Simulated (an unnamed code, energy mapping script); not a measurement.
# EuZn2As2: exchange couplings from total energies

Aim: the exchange couplings of EuZn2As2 from the energies of a few collinear orders, and the ordering temperature that they give.

Main program and level: unnamed code; PBE with U = 1.98 eV on Eu f, ortho-atomic projectors; plane waves, U on orthogonalised atomic orbitals unless named otherwise, collinear spin, no spin–orbit coupling.

Most raw output is cut from this account.

**1. The structure**

Symmetry: P-3m1, No. 164, trigonal system. Conventional cell: a = 4.207 Å, b = 4.207 Å, c = 7.088 Å, α = 90.00°, β = 90.00°, γ = 120.00°. Eu has 6 As at 3.08 Å nearest. Nearest to Zn lie 4 As at 2.53 to 2.59 Å. As has 4 Zn at 2.53 to 2.59 Å and 3 Eu at 3.08 Å nearest. Farther neighbours are not listed.

The cell comes from a database of computed structures, and need not be the one that the compound takes in experiment.

The U corrects the self-interaction that lets semilocal functionals spread d and f electrons too far. Its value here is typed, not computed.

**2. Which atoms carry moments**

One run in the crystal's own cell, under PBE with U = 4.8 eV on Eu f, ortho-atomic projectors, shows which elements keep a moment. Transition or f elements with 0.3 μB or more enter the spin model; moments induced on other atoms do not.

input.yaml reads:

```yaml
crystal:
  lattice:
    - [4.207007071, 0.0, 0.0]
    - [-2.103503536, 3.643374997, 0.0]
    - [0.0, 0.0, 7.087597453]
  atoms:
    - { symbol: Eu, position: [0.0, 0.0, 0.0], spin: 7.0 }
    - { symbol: Zn, position: [0.666666667, 0.333333333, 0.36750673] }
    - { symbol: Zn, position: [0.333333333, 0.666666667, 0.63249327] }
    - { symbol: As, position: [0.666666667, 0.333333333, 0.73305313] }
    - { symbol: As, position: [0.333333333, 0.666666667, 0.26694687] }
magnetization:
  spin_polarized: true
kpoints:
  mp_grid: { grid: [8, 8, 5] }
hamiltonian:
  xc: pbe
  hubbard:
    sites: [{ species: Eu, l: f, u_eff: 4.8 }]
    projectors: ortho-atomic
scf:
  occupations: { method: fermi_dirac, width: 0.1 }
output:
  eigenvalues: true
```

Command:

```bash
$ dft run input.yaml --threads 4 --pin off --max-ram 8192MiB --backend cpu --events-out ev --progress --plain --runs-dir out
```

It took 21 s on 4 threads of Arm Neoverse V1, shared host; peak memory 0.69 GiB.

Spin moment in the sphere by atom:

```tsv
atom	spin moment in the sphere (μB)
Eu1	6.88
Zn2	-0.01
Zn3	-0.01
As4	-0.03
As5	-0.03
```

The run ends ferromagnetic; Eu carries the moments.

**3. A run to fix the orbital filling**

A corrected shell can settle in several orbital fillings. One parallel run, with an occupation width a fifth wider than the orders use, therefore is to supply the occupation matrices. All orders start from them.

input.yaml, the sections that differ from step 2:

```yaml
kpoints:
  mp_grid: { grid: [9, 9, 5] }
hamiltonian:
  xc: pbe
  hubbard:
    sites: [{ species: Eu, l: f, u_eff: 1.98 }]
    projectors: ortho-atomic
scf:
  occupations: { method: fermi_dirac, width: 0.12 }
# crystal, magnetization, output: as in step 2
```

It took 21 s on 4 threads; peak memory 0.78 GiB.

Numbers from this step:

| Item | Value |
| --- | --- |
| final state | ferromagnetic |
| electrons in the corrected shells | 6.897 e |
| largest moment | 6.825 μB |

**4. Order 1: parallel, cell A of 10 atoms**

Each cell gets its own parallel run on the same mesh, so that most of the mesh error cancels in the differences.

input.yaml reads:

```yaml
crystal:
  lattice:
    - [-4.207007071, 0.0, 0.0]
    - [0.0, 0.0, -7.087597453]
    - [1.0e-09, -7.286749994, 0.0]
  atoms:
    - { symbol: Eu, position: [0.5, 0.0, 0.5], spin: 7.0 }
    - { symbol: Eu, position: [0.0, 0.0, 0.0], spin: 7.0 }
    - { symbol: Zn, position: [0.0, 0.63249327, 0.333333334] }
    - { symbol: Zn, position: [0.499999999, 0.63249327, 0.833333334] }
    - { symbol: Zn, position: [0.500000001, 0.36750673, 0.166666666] }
    - { symbol: Zn, position: [0.0, 0.36750673, 0.666666666] }
    - { symbol: As, position: [0.0, 0.26694687, 0.333333334] }
    - { symbol: As, position: [0.499999999, 0.26694687, 0.833333334] }
    - { symbol: As, position: [0.500000001, 0.73305313, 0.166666666] }
    - { symbol: As, position: [0.0, 0.73305313, 0.666666666] }
magnetization:
  spin_polarized: true
kpoints:
  mp_grid: { grid: [8, 5, 5] }
hamiltonian:
  xc: pbe
  hubbard:
    sites:
      - { species: Eu, l: f, u_eff: 1.98 }
      - { site: 0, l: f, u_eff: 1.98, starting_ns: [{ spin: up, occupation_matrix: eu1_major }, { spin: down, occupation_matrix: eu1_minor }] }
      - { site: 1, l: f, u_eff: 1.98, starting_ns: [{ spin: up, occupation_matrix: eu1_major }, { spin: down, occupation_matrix: eu1_minor }] }
    projectors: ortho-atomic
    occupation_matrices:
      eu1_major:
        matrix:
          - [0.989, 0.0, 0.0, 0.0, 0.0, 0.0, 0.003]
          - [0.0, 0.981, 0.0, 0.0, -0.008, 0.0, 0.0]
          - [0.0, 0.0, 0.981, -0.008, 0.0, 0.0, 0.0]
          - [0.0, 0.0, -0.008, 0.98, 0.0, 0.0, 0.0]
          - [0.0, -0.008, 0.0, 0.0, 0.98, 0.0, 0.0]
          - [0.0, 0.0, 0.0, 0.0, 0.0, 0.988, 0.0]
          - [0.003, 0.0, 0.0, 0.0, 0.0, 0.0, 0.979]
      eu1_minor:
        matrix:
          - [0.002, 0.0, 0.0, 0.0, 0.0, 0.0, -0.001]
          - [0.0, 0.002, 0.0, 0.0, 0.001, 0.0, 0.0]
          - [0.0, 0.0, 0.002, 0.001, 0.0, 0.0, 0.0]
          - [0.0, 0.0, 0.001, 0.004, 0.0, 0.0, 0.0]
          - [0.0, 0.001, 0.0, 0.0, 0.004, 0.0, 0.0]
          - [0.0, 0.0, 0.0, 0.0, 0.0, 0.001, 0.0]
          - [-0.001, 0.0, 0.0, 0.0, 0.0, 0.0, 0.003]
scf:
  occupations: { method: fermi_dirac, width: 0.1 }
output:
  eigenvalues: true
  write_density: true
  write_potential: true
  elf: true
  volumetric_format: npy
```

The job ended after 1.7 min (4 threads; peak memory 2.3 GiB).

Spin moment in the sphere by atom:

```tsv
atom	spin moment in the sphere (μB)
Eu1	6.83
Eu2	6.83
Zn3	0.00
Zn4	0.00
Zn5	0.00
Zn6	0.00
As7	-0.03
As8	-0.03
As9	-0.03
As10	-0.03
```

The run ends ferromagnetic.

Spin density in the bc plane at fractional x = 0.000, with atoms of Eu and Zn and As within 0.2 Å of it.

Values in units of 1e0 e/Å³, 11 rows by 16 columns, each cell a mean:
```
5.6 1.3 0.1 0.0 0.0 0.0 0.0 0.0 0.0 0.0 0.0 0.0 0.0 0.0 0.4 3.6
0.1 0.1 0.0 0.0 0.0 0.0 0.0 0.0 0.0 0.0 0.0 0.0 0.0 0.0 0.0 0.1
0.0 0.0 0.0 0.0 0.0 0.0 0.0 0.0 0.0 0.0 0.0 0.0 0.0 0.0 0.0 0.0
0.0 0.0 0.0 0.0 0.0 0.0 0.0 0.0 0.0 0.0 0.0 0.0 0.0 0.0 0.0 0.0
0.0 0.0 0.0 0.0 0.0 0.0 0.0 0.0 0.0 0.0 0.0 0.0 0.0 0.0 0.0 0.0
0.0 0.0 0.0 0.0 0.0 0.0 0.0 0.0 0.0 0.0 0.0 0.0 0.0 0.0 0.0 0.0
0.0 0.0 0.0 0.0 0.0 0.0 0.0 0.0 0.0 0.0 0.0 0.0 0.0 0.0 0.0 0.0
0.0 0.0 0.0 0.0 0.0 0.0 0.0 0.0 0.0 0.0 0.0 0.0 0.0 0.0 0.0 0.0
0.0 0.0 0.0 0.0 0.0 0.0 0.0 0.0 0.0 0.0 0.0 0.0 0.0 0.0 0.0 0.0
0.5 0.2 0.0 0.0 0.0 0.0 0.0 0.0 0.0 0.0 0.0 0.0 0.0 0.0 0.1 0.3
9.7 2.1 0.1 0.0 0.0 0.0 0.0 0.0 0.0 0.0 0.0 0.0 0.0 0.0 0.6 6.1
```
Columns run along b (7.1 Å), rows up along c (7.3 Å). Atoms in or near the plane, at fractional coordinates: Eu at (0.00, 0.00), Zn at (0.63, 0.33), Zn at (0.37, 0.67), As at (0.27, 0.33), As at (0.73, 0.67).

ELF in the bc plane at fractional x = 0.000, with atoms of Eu and Zn and As within 0.2 Å of it. It is the smooth field of the valence electrons, not physical close to the nuclei.

Values, 11 rows by 16 columns, each cell a mean:
```
0.55 0.73 0.41 0.07 0.06 0.07 0.05 0.03 0.02 0.04 0.08 0.11 0.07 0.21 0.65 0.66
0.42 0.28 0.09 0.11 0.19 0.18 0.16 0.12 0.13 0.25 0.41 0.50 0.48 0.30 0.24 0.38
0.09 0.06 0.12 0.21 0.19 0.13 0.12 0.17 0.26 0.55 0.59 0.51 0.56 0.67 0.58 0.29
0.19 0.09 0.16 0.21 0.15 0.01 0.00 0.10 0.28 0.62 0.51 0.21 0.24 0.61 0.74 0.58
0.13 0.12 0.24 0.30 0.22 0.13 0.11 0.16 0.28 0.57 0.63 0.53 0.55 0.69 0.69 0.42
0.14 0.36 0.60 0.67 0.63 0.54 0.43 0.29 0.22 0.27 0.36 0.47 0.57 0.56 0.37 0.15
0.32 0.67 0.72 0.54 0.36 0.49 0.63 0.44 0.17 0.09 0.05 0.12 0.22 0.23 0.13 0.10
0.37 0.70 0.71 0.43 0.23 0.37 0.62 0.45 0.16 0.04 0.01 0.08 0.21 0.20 0.11 0.10
0.13 0.31 0.56 0.65 0.60 0.59 0.55 0.34 0.17 0.17 0.17 0.19 0.21 0.14 0.06 0.07
0.61 0.45 0.21 0.26 0.38 0.34 0.22 0.11 0.08 0.11 0.14 0.16 0.11 0.09 0.32 0.57
0.34 0.73 0.49 0.08 0.05 0.06 0.03 0.02 0.01 0.02 0.04 0.05 0.04 0.26 0.71 0.53
```
Columns run along b (7.1 Å), rows up along c (7.3 Å). Atoms in or near the plane, at fractional coordinates: Eu at (0.00, 0.00), Zn at (0.63, 0.33), Zn at (0.37, 0.67), As at (0.27, 0.33), As at (0.73, 0.67).

**5. Order 2: compensated +−, cell A of 10 atoms**

This order reverses 4 of the 6 neighbours at 4.21 Å, 0 of the 2 neighbours at 7.09 Å and 8 of the 12 neighbours at 8.24 Å, counted for an average magnetic atom.

Edit input.yaml of step 4 so:

```diff
@@ -7,3 +7,3 @@
     - { symbol: Eu, position: [0.5, 0.0, 0.5], spin: 7.0 }
-    - { symbol: Eu, position: [0.0, 0.0, 0.0], spin: 7.0 }
+    - { symbol: Eu, position: [0.0, 0.0, 0.0], spin: -7.0 }
     - { symbol: Zn, position: [0.0, 0.63249327, 0.333333334] }
@@ -26,3 +26,3 @@
       - { site: 0, l: f, u_eff: 1.98, starting_ns: [{ spin: up, occupation_matrix: eu1_major }, { spin: down, occupation_matrix: eu1_minor }] }
-      - { site: 1, l: f, u_eff: 1.98, starting_ns: [{ spin: up, occupation_matrix: eu1_major }, { spin: down, occupation_matrix: eu1_minor }] }
+      - { site: 1, l: f, u_eff: 1.98, starting_ns: [{ spin: up, occupation_matrix: eu1_minor }, { spin: down, occupation_matrix: eu1_major }] }
     projectors: ortho-atomic
```

Wall time 47 s (4 threads); peak memory 2.2 GiB; 3.1 min of CPU time.

Spin moment in the sphere by atom:

```tsv
atom	spin moment in the sphere (μB)
Eu1	6.83
Eu2	-6.83
Zn3	0.00
Zn4	0.00
Zn5	0.00
Zn6	0.00
As7	0.00
As8	0.00
As9	0.00
As10	0.00
```

The run ends antiferromagnetic, 11.58 meV a magnetic atom above the parallel order of its cell (energies taken at zero occupation width, not the printed F).

Spin density in the bc plane at fractional x = 0.000, with atoms of Eu and Zn and As within 0.2 Å of it.

Ten even steps from '0' (-14 e/Å³) to '9' (0 e/Å³), each cell a mean:
```
37999999999999999995
89999999999999999999
99999999999999999999
99999999999999999999
99999999999999999999
99999999999999999999
99999999999999999999
99999999999999999999
99999999999999999999
99999999999999999999
99999999999999999999
99999999999999999999
99999999999999999999
99999999999999999999
99999999999999999999
99999999999999999999
99999999999999999999
99999999999999999999
68999999999999999997
06999999999999999983
```
Columns run along b (7.1 Å), rows up along c (7.3 Å). Atoms in or near the plane, at fractional coordinates: Eu at (0.00, 0.00), Zn at (0.63, 0.33), Zn at (0.37, 0.67), As at (0.27, 0.33), As at (0.73, 0.67).

ELF in the bc plane at fractional x = 0.000, with atoms of Eu and Zn and As within 0.2 Å of it. It is the smooth field of the valence electrons, not physical close to the nuclei.

Values, 11 rows by 16 columns, each cell a mean:
```
0.55 0.73 0.41 0.07 0.06 0.07 0.05 0.03 0.02 0.04 0.08 0.11 0.07 0.21 0.65 0.66
0.42 0.28 0.09 0.11 0.19 0.18 0.16 0.12 0.13 0.25 0.41 0.50 0.48 0.30 0.24 0.38
0.09 0.06 0.12 0.21 0.19 0.13 0.12 0.17 0.26 0.55 0.60 0.51 0.56 0.67 0.58 0.29
0.19 0.09 0.16 0.21 0.15 0.01 0.00 0.10 0.28 0.62 0.50 0.21 0.24 0.61 0.74 0.58
0.13 0.12 0.24 0.30 0.22 0.13 0.11 0.16 0.28 0.57 0.63 0.53 0.55 0.69 0.69 0.42
0.14 0.36 0.60 0.67 0.63 0.54 0.43 0.29 0.22 0.27 0.36 0.47 0.57 0.56 0.37 0.15
0.32 0.67 0.72 0.54 0.36 0.49 0.63 0.44 0.17 0.09 0.05 0.12 0.22 0.23 0.13 0.10
0.37 0.70 0.71 0.43 0.23 0.37 0.62 0.45 0.16 0.04 0.01 0.08 0.21 0.20 0.11 0.10
0.13 0.31 0.56 0.65 0.60 0.59 0.55 0.34 0.17 0.17 0.17 0.19 0.21 0.14 0.06 0.07
0.61 0.45 0.21 0.26 0.38 0.34 0.22 0.11 0.08 0.11 0.14 0.16 0.11 0.09 0.32 0.57
0.34 0.73 0.49 0.08 0.05 0.05 0.03 0.02 0.01 0.02 0.04 0.05 0.04 0.26 0.71 0.53
```
Columns run along b (7.1 Å), rows up along c (7.3 Å). Atoms in or near the plane, at fractional coordinates: Eu at (0.00, 0.00), Zn at (0.63, 0.33), Zn at (0.37, 0.67), As at (0.27, 0.33), As at (0.73, 0.67).

**6. Parallel start in cell B (10 atoms)**

The parallel order again, as the reference for this cell.

This run holds the same structure in another cell (b 7.088 → 7.287 Å, c 7.287 → 8.242 Å, α 90.0 → 116.2°, β 90.0 → 104.8°).

input.yaml reads:

```yaml
crystal:
  lattice:
    - [-4.207007071, 0.0, 0.0]
    - [-1.0e-09, 7.286749994, 0.0]
    - [2.103503536, -3.643374997, -7.087597453]
  atoms:
    - { symbol: Eu, position: [0.0, 0.0, 0.0], spin: 7.0 }
    - { symbol: Eu, position: [0.5, 0.5, 0.0], spin: 7.0 }
    - { symbol: Zn, position: [0.316246634, 0.982913302, 0.63249327] }
    - { symbol: Zn, position: [0.816246635, 0.482913302, 0.63249327] }
    - { symbol: Zn, position: [0.683753366, 0.017086698, 0.36750673] }
    - { symbol: Zn, position: [0.183753365, 0.517086698, 0.36750673] }
    - { symbol: As, position: [0.133473434, 0.800140101, 0.26694687] }
    - { symbol: As, position: [0.633473435, 0.300140102, 0.26694687] }
    - { symbol: As, position: [0.866526565, 0.199859898, 0.73305313] }
    - { symbol: As, position: [0.366526565, 0.699859898, 0.73305313] }
magnetization:
  spin_polarized: true
kpoints:
  mp_grid: { grid: [8, 5, 8] }
hamiltonian:
  xc: pbe
  hubbard:
    sites:
      - { species: Eu, l: f, u_eff: 1.98 }
      - { site: 0, l: f, u_eff: 1.98, starting_ns: [{ spin: up, occupation_matrix: eu1_major }, { spin: down, occupation_matrix: eu1_minor }] }
      - { site: 1, l: f, u_eff: 1.98, starting_ns: [{ spin: up, occupation_matrix: eu1_major }, { spin: down, occupation_matrix: eu1_minor }] }
    projectors: ortho-atomic
    occupation_matrices:
      eu1_major:
        matrix:
          - [0.989, 0.0, 0.0, 0.0, 0.0, 0.0, 0.003]
          - [0.0, 0.981, 0.0, 0.0, -0.008, 0.0, 0.0]
          - [0.0, 0.0, 0.981, -0.008, 0.0, 0.0, 0.0]
          - [0.0, 0.0, -0.008, 0.98, 0.0, 0.0, 0.0]
          - [0.0, -0.008, 0.0, 0.0, 0.98, 0.0, 0.0]
          - [0.0, 0.0, 0.0, 0.0, 0.0, 0.988, 0.0]
          - [0.003, 0.0, 0.0, 0.0, 0.0, 0.0, 0.979]
      eu1_minor:
        matrix:
          - [0.002, 0.0, 0.0, 0.0, 0.0, 0.0, -0.001]
          - [0.0, 0.002, 0.0, 0.0, 0.001, 0.0, 0.0]
          - [0.0, 0.0, 0.002, 0.001, 0.0, 0.0, 0.0]
          - [0.0, 0.0, 0.001, 0.004, 0.0, 0.0, 0.0]
          - [0.0, 0.001, 0.0, 0.0, 0.004, 0.0, 0.0]
          - [0.0, 0.0, 0.0, 0.0, 0.0, 0.001, 0.0]
          - [-0.001, 0.0, 0.0, 0.0, 0.0, 0.0, 0.003]
scf:
  occupations: { method: fermi_dirac, width: 0.1 }
output:
  eigenvalues: true
```

Wall time 2.1 min (4 threads); peak memory 3.1 GiB.

The run ends ferromagnetic. For each magnetic atom its energy differs from the parallel run of the first cell by -0.06 meV, an error that one common reference would have brought in.

**7. Run 4 (compensated +−; cell B, 10 atoms)**

This order reverses 4 of the 6 neighbours at 4.21 Å, 2 of the 2 neighbours at 7.09 Å and 4 of the 12 neighbours at 8.24 Å, counted for an average magnetic atom.

Edit input.yaml of step 6 so:

```diff
@@ -7,3 +7,3 @@
     - { symbol: Eu, position: [0.0, 0.0, 0.0], spin: 7.0 }
-    - { symbol: Eu, position: [0.5, 0.5, 0.0], spin: 7.0 }
+    - { symbol: Eu, position: [0.5, 0.5, 0.0], spin: -7.0 }
     - { symbol: Zn, position: [0.316246634, 0.982913302, 0.63249327] }
@@ -26,3 +26,3 @@
       - { site: 0, l: f, u_eff: 1.98, starting_ns: [{ spin: up, occupation_matrix: eu1_major }, { spin: down, occupation_matrix: eu1_minor }] }
-      - { site: 1, l: f, u_eff: 1.98, starting_ns: [{ spin: up, occupation_matrix: eu1_major }, { spin: down, occupation_matrix: eu1_minor }] }
+      - { site: 1, l: f, u_eff: 1.98, starting_ns: [{ spin: up, occupation_matrix: eu1_minor }, { spin: down, occupation_matrix: eu1_major }] }
     projectors: ortho-atomic
```

It took 2 min on 4 threads; peak memory 3.1 GiB; 7.8 min of CPU time.

The run ends antiferromagnetic, 11.80 meV a magnetic atom above the parallel order of its cell (energies taken at zero occupation width, not the printed F).

**8. Order 5: parallel, cell C of 10 atoms**

This run holds the same structure in another cell (b 7.287 → 4.207 Å, c 8.242 → 14.175 Å, α 116.2 → 90.0°, β 104.8 → 90.0°, γ 90.0 → 120.0°).

input.yaml reads:

```yaml
crystal:
  lattice:
    - [4.207007071, 0.0, 0.0]
    - [-2.103503536, 3.643374997, 0.0]
    - [0.0, 0.0, 14.175194906]
  atoms:
    - { symbol: Eu, position: [0.0, 0.0, 0.0], spin: 7.0 }
    - { symbol: Eu, position: [0.0, 0.0, 0.5], spin: 7.0 }
    - { symbol: Zn, position: [0.666666667, 0.333333333, 0.183753365] }
    - { symbol: Zn, position: [0.666666667, 0.333333333, 0.683753365] }
    - { symbol: Zn, position: [0.333333333, 0.666666667, 0.316246635] }
    - { symbol: Zn, position: [0.333333333, 0.666666667, 0.816246635] }
    - { symbol: As, position: [0.666666667, 0.333333333, 0.366526565] }
    - { symbol: As, position: [0.666666667, 0.333333333, 0.866526565] }
    - { symbol: As, position: [0.333333333, 0.666666667, 0.133473435] }
    - { symbol: As, position: [0.333333333, 0.666666667, 0.633473435] }
magnetization:
  spin_polarized: true
kpoints:
  mp_grid: { grid: [9, 9, 3] }
hamiltonian:
  xc: pbe
  hubbard:
    sites:
      - { species: Eu, l: f, u_eff: 1.98 }
      - { site: 0, l: f, u_eff: 1.98, starting_ns: [{ spin: up, occupation_matrix: eu1_major }, { spin: down, occupation_matrix: eu1_minor }] }
      - { site: 1, l: f, u_eff: 1.98, starting_ns: [{ spin: up, occupation_matrix: eu1_major }, { spin: down, occupation_matrix: eu1_minor }] }
    projectors: ortho-atomic
    occupation_matrices:
      eu1_major:
        matrix:
          - [0.989, 0.0, 0.0, 0.0, 0.0, 0.0, 0.003]
          - [0.0, 0.981, 0.0, 0.0, -0.008, 0.0, 0.0]
          - [0.0, 0.0, 0.981, -0.008, 0.0, 0.0, 0.0]
          - [0.0, 0.0, -0.008, 0.98, 0.0, 0.0, 0.0]
          - [0.0, -0.008, 0.0, 0.0, 0.98, 0.0, 0.0]
          - [0.0, 0.0, 0.0, 0.0, 0.0, 0.988, 0.0]
          - [0.003, 0.0, 0.0, 0.0, 0.0, 0.0, 0.979]
      eu1_minor:
        matrix:
          - [0.002, 0.0, 0.0, 0.0, 0.0, 0.0, -0.001]
          - [0.0, 0.002, 0.0, 0.0, 0.001, 0.0, 0.0]
          - [0.0, 0.0, 0.002, 0.001, 0.0, 0.0, 0.0]
          - [0.0, 0.0, 0.001, 0.004, 0.0, 0.0, 0.0]
          - [0.0, 0.001, 0.0, 0.0, 0.004, 0.0, 0.0]
          - [0.0, 0.0, 0.0, 0.0, 0.0, 0.001, 0.0]
          - [-0.001, 0.0, 0.0, 0.0, 0.0, 0.0, 0.003]
scf:
  occupations: { method: fermi_dirac, width: 0.1 }
output:
  eigenvalues: true
```

Elapsed: 42 s, on 4 threads; peak memory 1.6 GiB; 2.7 min of CPU time.

The run ends ferromagnetic. For each magnetic atom its energy differs from the parallel run of the first cell by 0.52 meV, an error that one common reference would have brought in.

**9. Run 6 (compensated +−; cell C, 10 atoms)**

This order reverses 0 of the 6 neighbours at 4.21 Å, 2 of the 2 neighbours at 7.09 Å and 12 of the 12 neighbours at 8.24 Å, counted for an average magnetic atom.

Edit input.yaml of step 8 so:

```diff
@@ -7,3 +7,3 @@
     - { symbol: Eu, position: [0.0, 0.0, 0.0], spin: 7.0 }
-    - { symbol: Eu, position: [0.0, 0.0, 0.5], spin: 7.0 }
+    - { symbol: Eu, position: [0.0, 0.0, 0.5], spin: -7.0 }
     - { symbol: Zn, position: [0.666666667, 0.333333333, 0.183753365] }
@@ -26,3 +26,3 @@
       - { site: 0, l: f, u_eff: 1.98, starting_ns: [{ spin: up, occupation_matrix: eu1_major }, { spin: down, occupation_matrix: eu1_minor }] }
-      - { site: 1, l: f, u_eff: 1.98, starting_ns: [{ spin: up, occupation_matrix: eu1_major }, { spin: down, occupation_matrix: eu1_minor }] }
+      - { site: 1, l: f, u_eff: 1.98, starting_ns: [{ spin: up, occupation_matrix: eu1_minor }, { spin: down, occupation_matrix: eu1_major }] }
     projectors: ortho-atomic
```

The job ended after 22 s (4 threads; peak memory 1.5 GiB; 87 s of CPU time).

The run ends antiferromagnetic, 2.11 meV a magnetic atom above the parallel order of its cell (energies taken at zero occupation width, not the printed F).

(Continued in part 2 of 2.)

[Logs and program files are shortened in this print: banners, set-up blocks, solver, clock and traceback lines can be left out without a mark of their own.]

[Logs are printed without paths, hosts, clocks, repeated set-up lines and the standing remarks that a program may print on its own settings, such as how far it seeks lower states.]

[Hosts, paths, dates, database ids (printed as entryN), source tags and the programs' standing remarks are cut or masked in the printed files.]

[Where a cell is said to come from a database of computed structures, the database is the Materials Project.]
